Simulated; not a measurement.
# B_Zn in ZnS (F-43m), charge +1, part 2 of 2

How does the lattice of ZnS (F-43m) respond to B_Zn at charge +1, and which states lie at the filling edge? The model is a cell of 54 host atoms with 1 Zn taken out and 1 B put in.

Plane-wave PAW DFT, r2SCAN; relaxation and single points of a defect supercell at fixed charge in a uniform background.

So far: Set-up; Geometry, r2SCAN.

**3. Levels and charges at this geometry**

Level of this step: plane-wave PAW DFT, r2SCAN; single point of a charged defect supercell on the structure relaxed with r2SCAN; PAW set soft_1.

The relaxed structure is kept and the sampling changed to a 2×2×2 shifted mesh. This run also reports how far each state near the gap is spread.

The sampling is now a 2×2×2 shifted mesh.

File qp1.point/input.yaml:

```yaml
crystal:
  checkpoint: "../qp1.relax.run"
  host: checkpoint
total_charge: 1
basis:
  ecutwfc: 500
  xc_grid: 2
hamiltonian:
  xc: r2scan
  pseudopotentials: { kind: paw, paw: { folder: soft_1 } }
kpoints:
  mp_grid: { grid: [2, 2, 2], shift: [0.5, 0.5, 0.5] }
scf:
  occupations: { method: fermi_dirac, width: 0.01 }
  max_iter: 100
output:
  forces: true
  eigenvalues: true
  charged_corrections:
    epsilon: 6.09
    static_epsilon: 9.21
    defect_position: [0.666667, 0.333333, 0.666667]
  eigenstates: { localisation: true }
  populations: true
  band_densities: [{ bands: [v1, v1] }, { bands: [c1, c1] }]
  write_density: true
  write_potential: true
  volumetric_format: npy
  elf: true
checkpoint:
  read: "../qp1.relax.run"
  write: "../qp1.point.run"
  compress: false
  write_wavefunctions: false
  write_every: 100000
```

On the command line:

```
dft run input.yaml --threads 4 --pin off --max-ram 15073MiB --backend cpu --events-out ev --progress --plain --runs-dir out
```

Numbers of over 12 decimals in the logs are rounded to 6 here.

What it wrote:

```text
[...]
crystal.checkpoint: the structure is that of <dir>, a `relax` run, at its step 6: its result, under r2scan at a charge of 1 e; 54 atoms read, 0 with a starting moment; crystal.structure_sha256 for this input is
[...]
Crystal: 54 atoms, lattice volume = 1057.178 Å³
Basis set: ecut = 500 eV, 26813 PW (Γ), exchange–correlation on 180×180×180 points (8 copies of the dense FFT grid, shifted against one another)
Bands: 292, of which v1, the nominal top of the filled ones, is band 238 counted from 1 (237 counted from 0)
Symmetry: 1 space group operations
[...]
k-points: 4 of 8 (time reversal used)
[...]
Stability of the state it starts from, as read at its close in the unpolarized treatment: not read negative (Ritz values of 1 − χ₀K, real part plus size of imaginary part, from 1.0 to 1.7, by its mixing steps under no symmetry)
[...]
SCF iter   8: F=-111138.526477 eV  HF=-111138.526477 eV  |F-HF|=3.89e-8  |Δ(HF+E_count)|=   2.51e-8  Δρ=2.36e-6  dr2=3.47e-8  dr2_τ=5.90e-10  ethr=2.10e-11  ⟨swp⟩=18.5  Hψ=11113  notcnv=0
SCF 1 converged in 8 iterations: F = -111138.526477 eV  dr2 = 3.47e-8
[...]
SCF converged after 8 iterations
Free energy (F): -111138.526477 eV
[...]
Internal energy: -111138.526477 eV  (E = F + TS)
E sigma→0 (E₀):  -111138.526477 eV
Fermi energy:    6.861186 eV
[...]
--- Forces (eV/Å), atoms counted from 1 ---
  atom   1  Zn     0.02541400     0.02423558     0.02557554
  atom   2  S     -0.02956308    -0.03657813    -0.02786486
  [... 8 atoms left out ...]
  atom  11  Zn     0.02381696     0.01815363     0.01811654
  [... 10 atoms left out ...]
  atom  22  S     -0.10385098    -0.10260592    -0.10230235
  [... 1 atom left out ...]
  atom  24  S      0.03788422     0.03822803    -0.02906317
  atom  25  Zn     0.03183475     0.02966883     0.02030767
  [... 2 atoms left out ...]
  atom  28  S      0.03559395    -0.02636961     0.03900589
  atom  29  Zn     0.01660527     0.02650074     0.02484173
  [... 10 atoms left out ...]
  atom  40  S     -0.02637342     0.03394114     0.03821722
  [... 2 atoms left out ...]
  atom  43  Zn     0.02042244     0.01950714     0.02404218
  [... 3 atoms left out ...]
  atom  47  B     -0.01484924    -0.01548026    -0.01448109
  [... 5 atoms left out ...]
  atom  53  Zn     0.02035282     0.02665812     0.02052669
  [... 1 atom left out ...]
  max |Σ_I F_I| component: 4.58e-4 eV/Å
--- Charged-cell corrections in eV (Makov–Payne, q = +1.000 e, ε = 6.090 of the electrons, 9.210 with the ions) ---
[...]
E_corr1          = +0.335193  (monopole, q²α_M/2εL)
  F Makov-Payne    = n/a  (the rows are of the electrons' constant alone; dft place-levels tells what screens the charge)
[...]
--- Band table (eV) ---
[...]
[... further k-points left out ...]
--- Löwdin populations: 54 sites ---
  site symbol       q [e]
     0     Zn     10.6696
     1      S      7.1206
  [... 8 atoms left out ...]
    10     Zn     10.6833
  [... 10 atoms left out ...]
    21      S      6.6149
  [... 1 atom left out ...]
    23      S      6.6162
    24     Zn     10.6831
  [... 2 atoms left out ...]
    27      S      6.6163
    28     Zn     10.6835
  [... 10 atoms left out ...]
    39      S      6.6164
  [... 2 atoms left out ...]
    42     Zn     10.6833
  [... 3 atoms left out ...]
    46      B      3.1625
  [... 5 atoms left out ...]
    52     Zn     10.6833
  [... 1 atom left out ...]
  spilling = 0.010352 (of n_electrons = 476.000000)
--- Band densities, each state counted as filled ---
  window                                       electrons  max residual (eV)  cut levels
  bands: [v1, v1]                               2.000000             1.9e-9           1
  bands: [c1, c1]                               2.000000             1.5e-4           0
```

Run time: 3 min. Hardware: 4 threads of Intel Xeon Platinum 8259CL at 2.50GHz (Skylake/Cascade Lake), shared host; peak memory 7.1 GiB; 11 min of CPU time.

Under r2SCAN at a 2×2×2 shifted mesh the largest force component on this structure is 0.10 eV/Å, so it isn't at rest in these settings.

States next to the filling edge at the first k-point, on the run's own zero (eigenstates.tsv). The participation number counts the atoms that a state is spread over, of 54; bands count from 0.

```
spin  band  energy (eV)  occupation  participation  largest share on  share
both   232        4.824        2.00           35.4               S44   0.04
both   233        4.917        2.00           37.1               S14   0.05
both   234        4.990        2.00           40.2               S32   0.04
both   235        4.990        2.00           40.2               S16   0.05
both   236        5.399        2.00           37.3               S50   0.05
both   237        5.399        2.00           37.3               S18   0.05
both   238        8.316        0.00           30.9               B47   0.08
both   239        8.894        0.00           40.4               B47   0.07
both   240        9.143        0.00           22.3               B47   0.11
both   241        9.143        0.00           22.3               B47   0.11
both   242        9.172        0.00           31.4               B47   0.09
```

Under r2SCAN at the first k-point of a 2×2×2 shifted mesh, the highest filled state is spread over 37 of 54 atoms, and the lowest empty one, 2.92 eV above it, is spread over 31 of 54 atoms.

Löwdin populations of the atoms near the centre, and their excess over far atoms of the same element, which can also hold differences between inequivalent host sites (the log counts sites from 0):

```
atom  distance from the centre (Å)  electrons  excess
 B47                          0.01      3.163       -
 S22                          1.99      6.615  -0.508
 S24                          2.01      6.616  -0.507
 S28                          2.01      6.616  -0.506
 S40                          2.01      6.616  -0.506
Zn43                          3.77     10.683   0.012
Zn53                          3.77     10.683   0.012
Zn25                          3.77     10.683   0.012
```

Smooth density of the highest filled band in the ac plane at fractional y = 0.333, through the centre, with atoms of Zn and B within 0.45 Å of it.

Ten steps, logarithmic in the rise over the least value, from '0' (0.00 × 1e-2 Å⁻³) to '9' (3.59 × 1e-2 Å⁻³), each cell a mean:
```
87324543116851123210378424554205
34235676311331245531013324676520
10124677642001246664100123577753
21012467764100135665310002357765
31001245654210013455421000134555
21000012332210001123321000012233
30001000145300011101210000001245
84022320159840133210000112110148
86124543116851245531001233431005
33224666411331135654200124554210
01113577642000124566431013566531
00002467764200002355542112456642
10000235654310000123332100134432
00000013333210000011110000001111
20000002355200110013441001000245
84112211369941232113797313321158
76224442027962455420277424553105
22135676311442467753112225676420
10024687641112357775410024677753
21012567753100135666531002467764
31001245553200012345432000134554
11000012222100000122221000012222
30001000234100000012430001000245
95112210158720000013796213321159
```
Columns run along a (11.4 Å), rows up along c (11.4 Å). Atoms in or near the plane, at fractional coordinates: Zn at (0.00, 0.00), Zn at (0.99, 0.33), Zn at (0.00, 0.67), Zn at (0.33, 0.99), Zn at (0.33, 0.33), Zn at (0.33, 0.67), Zn at (0.67, 0.99), Zn at (0.67, 0.33), B at (0.67, 0.67).

Smooth density of the lowest empty band in the ac plane at fractional y = 0.333, through the centre, with atoms of Zn and B within 0.45 Å of it.

Ten steps, logarithmic in the rise over the least value, from '0' (0.000 Å⁻³) to '9' (0.071 Å⁻³), each cell a mean:
```
32100111003655543334464000111001
11100022100244323432233100122100
11111112210122125676411100012211
11111111110000025676530000001121
11111111000000013454321000000001
11100011100000013467765310000000
22100012211220012579998641001211
64310001346642112469999962211235
64420221245644224447999973454235
55531344224555425664689974576424
55542145423555533566446654577523
45543124421345543345532333456423
55544210110134454432221111122234
66554321000123445554321000001345
56654321100112234555443100001345
75553211002111112454574210000136
55442111001100001234454100010001
13320244300010013432233210012100
11100355420121003554201111122221
11000245421223211234310011111111
11000011112344433221100001111000
11110001234555555544321001111100
11111012345566555555443211111111
42111111236656555555564211111113
```
Columns run along a (11.4 Å), rows up along c (11.4 Å). Atoms in or near the plane, at fractional coordinates: Zn at (0.00, 0.00), Zn at (0.99, 0.33), Zn at (0.00, 0.67), Zn at (0.33, 0.99), Zn at (0.33, 0.33), Zn at (0.33, 0.67), Zn at (0.67, 0.99), Zn at (0.67, 0.33), B at (0.67, 0.67).

Valence density in the ac plane at fractional y = 0.333, through the centre, with atoms of Zn and B within 0.45 Å of it. It is the smooth field of the valence electrons, not physical close to the nuclei.

Values in e/Å³, 13 rows by 16 columns, each cell a mean:
```
 7  1  0  0  1  9  2  0  0  0  6  6  0  0  0  2
 0  0  0  1  1  0  0  0  1  1  0  0  0  0  1  0
 0  0  0  0  0  0  0  0  0  1  0  0  0  0  0  0
 2  0  0  0  2  5  0  0  0  0  1  0  0  0  0  5
12  1  0  0  1 15  3  0  0  1  1  1  1  1  0  6
 0  0  0  1  1  0  0  0  1  1  1  0  0  1  1  0
 0  0  0  0  0  0  0  0  0  0  0  0  0  0  1  0
 0  0  0  0  1  1  0  0  0  0  1  0  0  0  0  1
13  0  0  0  3 18  2  0  0  1 15  8  0  0  0 10
 2  0  0  1  1  2  1  0  1  1  1  2  0  1  1  1
 0  0  0  1  1  0  0  0  0  1  0  0  0  0  1  0
 0  0  0  0  0  0  0  0  0  0  0  0  0  0  0  0
 9  0  0  0  2 12  1  0  0  1 11  3  0  0  0  7
```
Columns run along a (11.4 Å), rows up along c (11.4 Å). Atoms in or near the plane, at fractional coordinates: Zn at (0.00, 0.00), Zn at (0.99, 0.33), Zn at (0.00, 0.67), Zn at (0.33, 0.99), Zn at (0.33, 0.33), Zn at (0.33, 0.67), Zn at (0.67, 0.99), Zn at (0.67, 0.33), B at (0.67, 0.67).

From the caveats of place-levels on the r2SCAN run of this state at a 2×2×2 shifted mesh, each cut to its opening words:

- charge +1: it parts from the run at its places by a charge that spreads by about 1.9 Å along one vector (1.6 Å or more is wide), by its potential at epsilon 6.09, taken [...]
- charge +1: its alignment with the host at atomic sites is doubtful: the mean over the far sites moves by -0.0892 eV from their farther parts to their nearer, more than [...]

**4. Results**

```json
{
 "charge": "+1",
 "total moment": "none, the run has no spin polarisation",
 "energy gained in the first finished relaxation of this state as set up": "2.38 eV, from the randomly displaced start",
 "largest displacement from the ideal sites": "0.35 Å",
 "neighbours of B47": "S 2.00, S 2.00, S 2.01, S 2.01, Zn 3.76, Zn 3.76, Zn 3.76, Zn 3.78, Zn 3.78, Zn 3.78, Zn 3.78, Zn 3.78, Zn 3.78, Zn 3.79 Å",
 "move of B47 off its site": "0.01 Å",
 "highest filled state at the first k-point": "spread over 37 of 54 atoms",
 "lowest empty state at the first k-point": "2.92 eV above it, spread over 31 of 54 atoms"
}
```

What this shows: At charge +1 the cell relaxes by 2.38 eV from its start (a figure that depends in part on that start) in its first finished relaxation; after the last one (r2SCAN) atoms stand up to 0.35 Å from the ideal sites; at the first k-point the highest filled state is spread over 37 of 54 atoms and the lowest empty one lies 2.92 eV above it. place-levels (r2SCAN) holds charge +1 at 0 μB, and puts (+1/0) at 2.74 eV (with band filling) (no change of the lowest state) above the valence top, with a gap of 2.70 eV. The energy fell by 2.385 eV from the randomly displaced start; against the sites as typed, S22 ends farthest off, by 0.35 Å, once the mean shift is taken out. Against a neutral run at the same places, place-levels reads the difference in charge as wide (1.85 Å where it is widest against the cell, wide from 1.62 Å); the carrier so read can be that of either run. Limits: r2SCAN makes the gap too small and tends to spread out bound carriers; force components of up to 0.10 eV/Å remain in a run at the final settings.

[Logs are printed without paths, hosts, clocks, repeated set-up lines and the standing remarks that a program may print on its own settings, such as how far it seeks lower states.]

[Hosts, paths, dates, database ids (printed as entryN), source tags and the programs' standing remarks are cut or masked in the printed files.]

[A defect's name tells the site on which it was built; relaxed atoms can leave that site.]

[For some hosts the program warned that the k-mesh of the response run may be too coarse for force constants and the static dielectric constant; such warnings are not shown here.]
